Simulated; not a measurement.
# Tuning the hybrid under G0W0: Cs2CoAgF6 (Fm-3m), part 2 of 2

Aim: G0W0 for Cs2CoAgF6 (Fm-3m) as the exact-exchange fraction of the start is raised.

G0W0 on a series of starts, plane waves, PAW. Known limits of the many-body steps: not at the basis limit; no spin polarisation; d shell near the gap, gap tends to lie low; d states lean on the start; no spin-orbit coupling; coarse k mesh.

So far. Step 5 (Start PBE with 60 % exact exchange): Against the run with 2×2×2 mesh, 746 empty bands, screening to 150 eV, PAW set soft_1 files on PBE with 40 % exact exchange, the gap moves by +0.64 eV, while the start moved by +2.74 eV.

In doubt: one-shot GW on d or f shells is unsure, so the values of those runs are not to be relied on; masses and optical values from hybrid runs of this build are listed as unsure, which bears on the screening that GW takes from such a start.

### Step 6. Start PBE with 75 % exact exchange

This step: G0W0 on PBE with a share 0.75 of exact exchange, plane waves, PAW; PAW set soft_1.

The input, input.yaml:

```yaml
crystal:
  lattice:
    - [0.0, 4.4729692616, 4.4729692616]
    - [4.4729692616, 0.0, 4.4729692616]
    - [4.4729692616, 4.4729692616, 0.0]
  atoms:
    - { symbol: Cs, position: [0.25, 0.25, 0.25] }
    - { symbol: Cs, position: [0.75, 0.75, 0.75] }
    - { symbol: Co, position: [0.0, 0.0, 0.0] }
    - { symbol: Ag, position: [0.5, 0.5, 0.5] }
    - { symbol: F, position: [0.212751416, 0.212751416, 0.787248584] }
    - { symbol: F, position: [0.212751416, 0.787248584, 0.787248584] }
    - { symbol: F, position: [0.787248584, 0.787248584, 0.212751416] }
    - { symbol: F, position: [0.212751416, 0.787248584, 0.212751416] }
    - { symbol: F, position: [0.787248584, 0.212751416, 0.787248584] }
    - { symbol: F, position: [0.787248584, 0.212751416, 0.212751416] }
kpoints:
  mp_grid: { grid: [2, 2, 2] }
hamiltonian:
  xc: { exchange: pbe, correlation: pbe, exx: { coeff: 0.75 } }
  pseudopotentials: { kind: paw, paw: { folder: soft_1 } }
scf:
  occupations: { method: fixed }
gw:
  n_empty_bands: 746
  ecut_chi: 150.0
  qp_bands: [v3, c3]
  qp_kpoints: band_edges
  screening: { model: contour_deformation }
```

The run is started by

```sh
> dft run input.yaml --threads 2 --pin off --max-ram 92160MiB --backend cuda --events-out ev --progress --plain --runs-dir out --devices 1 --max-vram 13GiB
```

Numbers of over 12 decimals in the logs are rounded to 6 here.

Log:

```text
GPUs: using 1 of 1 available (devices: 1).
[...]
GPU FFT provider: cuFFT
GPU libraries: cuBLAS 13.8.2, cuFFT 12.4.0, cuSOLVER 12.3.4
Crystal: 10 atoms, lattice volume = 178.985 Å³
Basis set: ecut = 420 eV, 3479 PW (Γ)
Bands: 58, of which v1, the nominal top of the filled ones, is band 48 counted from 1 (47 counted from 0)
Symmetry: 48 space group operations
[...]
k-points: 3 of 8
[...]
1    46     -2.1297   -35.3743     2.8474   -34.8064  0.8913     0.1350     0.1498  root
     1    47     -1.4585   -35.7181     2.9773   -35.1387  0.8892     0.9235     0.9394  root
[...]
2    48     -1.7289   -35.9605     2.8128   -35.4650  0.8902     0.5736     0.5885  root
     2    49     10.4960   -14.2760    -4.5506   -17.7009  0.8823     9.3745     9.3703  root
     2    50     11.6483   -21.0392    -5.3691   -25.1635  0.8505    10.4104    10.4035  root
     2    51     13.3079   -13.3932    -3.9313   -16.4341  0.8823    12.4204    12.4176  root
[key lines of the parts left out:]
Free energy (F): -28944.339068 eV
Fermi energy:    -1.458540 eV
```

Elapsed: 50 s, on 1 × NVIDIA H100 80GB HBM3 (shared by 6 runs) with 2 threads of AMD EPYC 7R13 (Zen 3), shared host; peak memory 1.7 GiB.

This step gave:

```
bands summed                                 : 794
RPA ε∞ on this mesh (eigenvalues)            : 1.770, 1.770, 1.770
plane waves in the screening matrix          : 725
G0W0 gap on the mesh                         : 8.431 eV
k of the valence top                         : 0, 0, -0.5
k of the conduction bottom                   : 0, -0.5, -0.5
starting gap on the mesh                     : 11.95 eV
least direct G0W0 gap on the computed points : 8.782 eV
```

Against the run with 2×2×2 mesh, 746 empty bands, screening to 150 eV, PAW set soft_1 files on PBE with 60 % exact exchange, the gap moves by +0.45 eV, while the start moved by +2.17 eV.

### Step 7. Start PBE with 90 % exact exchange

This step: G0W0 on PBE with a share 0.9 of exact exchange, plane waves, PAW; PAW set soft_1.

Changes to input.yaml since step 6:

```diff
@@ -19,3 +19,3 @@
 hamiltonian:
-  xc: { exchange: pbe, correlation: pbe, exx: { coeff: 0.75 } }
+  xc: { exchange: pbe, correlation: pbe, exx: { coeff: 0.9 } }
   pseudopotentials: { kind: paw, paw: { folder: soft_1 } }
```

Log:

```text
GPUs: using 1 of 1 available (devices: 1).
[...]
GPU FFT provider: cuFFT
GPU libraries: cuBLAS 13.8.2, cuFFT 12.4.0, cuSOLVER 12.3.4
Crystal: 10 atoms, lattice volume = 178.985 Å³
Basis set: ecut = 420 eV, 3479 PW (Γ)
Bands: 58, of which v1, the nominal top of the filled ones, is band 48 counted from 1 (47 counted from 0)
Symmetry: 48 space group operations
[...]
k-points: 3 of 8
[...]
1    46     -3.3076   -35.4772     2.6015   -36.2264  0.9036     0.0185     0.0430  root
     1    47     -2.6587   -35.8366     2.7437   -36.5624  0.9014     0.7851     0.8109  root
[...]
2    48     -2.8910   -36.0640     2.6149   -36.8435  0.9024     0.4788     0.5034  root
     2    49     11.5084   -12.3474    -4.0386   -14.6012  0.9037     9.7310     9.7236  root
     2    50     12.9084   -20.4033    -5.0640   -23.1931  0.8706    10.6514    10.6342  root
     2    51     14.2357   -14.4313    -3.9431   -16.6830  0.8918    12.5522    12.5442  root
[key lines of the parts left out:]
Free energy (F): -28951.542104 eV
Fermi energy:    -2.658722 eV
```

Run time: 49 s. Hardware: 1 × NVIDIA H100 80GB HBM3 (shared by 6 runs) with 2 threads; peak memory 1.6 GiB.

This step gave:

```yaml
bands_summed: 794
rpa_eps_infinity_on_this_mesh_eigenvalues: 1.692, 1.692, 1.692
plane_waves_in_the_screening_matrix: 725
g0w0_gap_on_the_mesh: 8.913 eV
k_of_the_valence_top: 0, 0, -0.5
k_of_the_conduction_bottom: 0, -0.5, -0.5
starting_gap_on_the_mesh: 14.17 eV
least_direct_g0w0_gap_on_the_computed_points: 9.220 eV
```

Against the run with 2×2×2 mesh, 746 empty bands, screening to 150 eV, PAW set soft_1 files on PBE with 75 % exact exchange, the gap moves by +0.48 eV, while the start moved by +2.21 eV.

### Step 8. Start Hartree-Fock

This step: G0W0 on Hartree-Fock, plane waves, PAW; PAW set soft_1.

Changes to input.yaml since step 7:

```diff
@@ -19,3 +19,3 @@
 hamiltonian:
-  xc: { exchange: pbe, correlation: pbe, exx: { coeff: 0.9 } }
+  xc: hf
   pseudopotentials: { kind: paw, paw: { folder: soft_1 } }
```

Log:

```text
GPUs: using 1 of 1 available (devices: 1).
[...]
GPU FFT provider: cuFFT
GPU libraries: cuBLAS 13.8.2, cuFFT 12.4.0, cuSOLVER 12.3.4
Crystal: 10 atoms, lattice volume = 178.985 Å³
Basis set: ecut = 420 eV, 3479 PW (Γ)
Bands: 58, of which v1, the nominal top of the filled ones, is band 48 counted from 1 (47 counted from 0)
Symmetry: 48 space group operations
[...]
k-points: 3 of 8
[...]
1    46     -2.6309   -35.3998     2.5759   -35.3764  0.9102    -0.0911    -0.0784  root
     1    47     -2.0188   -35.9113     2.7358   -35.8814  0.9081     0.6730     0.6871  root
[...]
2    48     -2.2091   -36.0705     2.6372   -36.0455  0.9088     0.3901     0.4032  root
     2    49     13.5574   -10.4100    -3.4934   -10.4349  0.9181    10.1099    10.0888  root
     2    50     15.3455   -19.8759    -4.6779   -19.8916  0.8833    10.7399    10.6833  root
     2    51     16.2681    -5.4887    -2.3372    -5.5160  0.9363    13.9655    13.9582  root
[key lines of the parts left out:]
Free energy (F): -28641.587211 eV
Fermi energy:    -2.018758 eV
```

It took 54 s on 1 × NVIDIA H100 80GB HBM3 (shared by 6 runs) with 2 threads; peak memory 1.6 GiB.

This step gave:

```
bands summed                                 : 794
RPA ε∞ on this mesh (eigenvalues)            : 1.654, 1.654, 1.654
plane waves in the screening matrix          : 725
G0W0 gap on the mesh                         : 9.402 eV
k of the valence top                         : 0, 0, -0.5
k of the conduction bottom                   : 0, -0.5, -0.5
starting gap on the mesh                     : 15.36 eV
least direct G0W0 gap on the computed points : 9.686 eV
```

Against the run with 2×2×2 mesh, 746 empty bands, screening to 150 eV, PAW set soft_1 files on PBE with 90 % exact exchange, the gap moves by +0.49 eV, while the start moved by +1.20 eV.

### Step 9. The series

All with 2×2×2 mesh, 746 empty bands, screening to 150 eV, PAW set soft_1 files. The hybrids mix exact exchange into PBE; the row at zero is PBE, and that at one is Hartree-Fock, without correlation. Times are wall times on 1 × NVIDIA H100 80GB HBM3 (shared by 6 runs) with 2 threads of AMD EPYC 7R13 (Zen 3), shared host, good to a factor of about two.

```
exact-exchange fraction  starting gap (eV)  G0W0 gap (eV)  shift (eV)  mean RPA ε∞  time
                      0               0.84           2.95       +2.11         3.16  16 s
                    0.1               2.60           4.34       +1.74         2.68  35 s
                    0.4               7.04           7.34       +0.30         2.07  40 s
                    0.6               9.78           7.98       −1.80         1.87  51 s
                   0.75              11.95           8.43       −3.52         1.77  50 s
                    0.9              14.17           8.91       −5.25         1.69  49 s
                      1              15.36           9.40       −5.96         1.65  54 s
```

How the two edges are built up, in eV (the quasiparticle level is the starting level plus Σx plus Σc less Vxc):

```
         run               edge  start      Σx     Σc     Vxc     Z     QP
         PBE        valence top   5.49  -42.15   8.67  -32.92  0.63   4.93
         PBE  conduction bottom   6.35  -19.71  -6.34  -27.58  0.70   7.88
Hartree-Fock        valence top  -2.02  -35.91   2.74  -35.88  0.91   0.69
Hartree-Fock  conduction bottom  13.56  -10.41  -3.49  -10.43  0.92  10.09
```

For a hybrid start, Vxc holds its share of exact exchange. Where G0W0 reorders the edges (PBE and Hartree-Fock), the two states listed lie further apart at the start than the starting gap.

### Step 10. Summary of results

```yaml
pbe: start 0.84 eV, G0W0 2.95 eV
pbe_with_10_exact_exchange: start 2.60 eV, G0W0 4.34 eV
pbe_with_40_exact_exchange: start 7.04 eV, G0W0 7.34 eV
pbe_with_60_exact_exchange: start 9.78 eV, G0W0 7.98 eV
pbe_with_75_exact_exchange: start 11.95 eV, G0W0 8.43 eV
pbe_with_90_exact_exchange: start 14.17 eV, G0W0 8.91 eV
hartree_fock: start 15.36 eV, G0W0 9.40 eV
known_limits: not at the basis limit; no spin polarisation; d shell near the gap, gap tends to lie low; d states lean on the start; no spin-orbit coupling; coarse k mesh
```

From 0 to 1 the starting gap changes by +14.52 eV and the G0W0 gap by +6.45 eV, while the mean ε∞ goes from 3.16 to 1.65. The correction changes sign near 0.43, where start and G0W0 agree at about 7.43 eV; one over ε∞ there is 0.49. Bands and cutoff are finite, so the gap is not at the basis limit. The miss can reach some tenths of an eV and take either sign; the mesh is an error of its own. The 2×2×2 mesh is coarse for this cell (its supercell is 13 Å along the shortest edge). The RPA ε∞ on it, from the PBE start, is 3.16; such meshes misread the long-range screening, most where the gap is narrow. The program warns that the mesh is coarse for exact exchange, which bears on the hybrid start's gap. The runs have no spin polarisation. For a closed low-spin shell that is the natural state; where a d or f shell is open it is a constraint, and the gap is then not the crystal's own. A d shell, filled or nearly so, lies near the gap. One-shot GW converges very slowly in bands there, not always from below, and on a semilocal start the gap tends to come out low; starts rich in exact exchange can overshoot instead. With d states at the gap, one-shot GW leans hard on its start. The many-body steps are scalar-relativistic: spin-orbit coupling is not in them.

[Paths, hosts, dates, memory and timing lines, banners, echoed tables and standing remarks are left out of the program output.]

[Logs are printed without paths, hosts, clocks, repeated set-up lines and the standing remarks that a program may print on its own settings, such as how far it seeks lower states.]

[Runs of the session that timed out or met a known fault of the program may be left out.]

[Cells called generated may have been cut or substituted from an entry of the Crystallography Open Database or the Materials Project.]

[Hosts, paths, dates, database ids (printed as entryN), source tags and the programs' standing remarks are cut or masked in the printed files.]
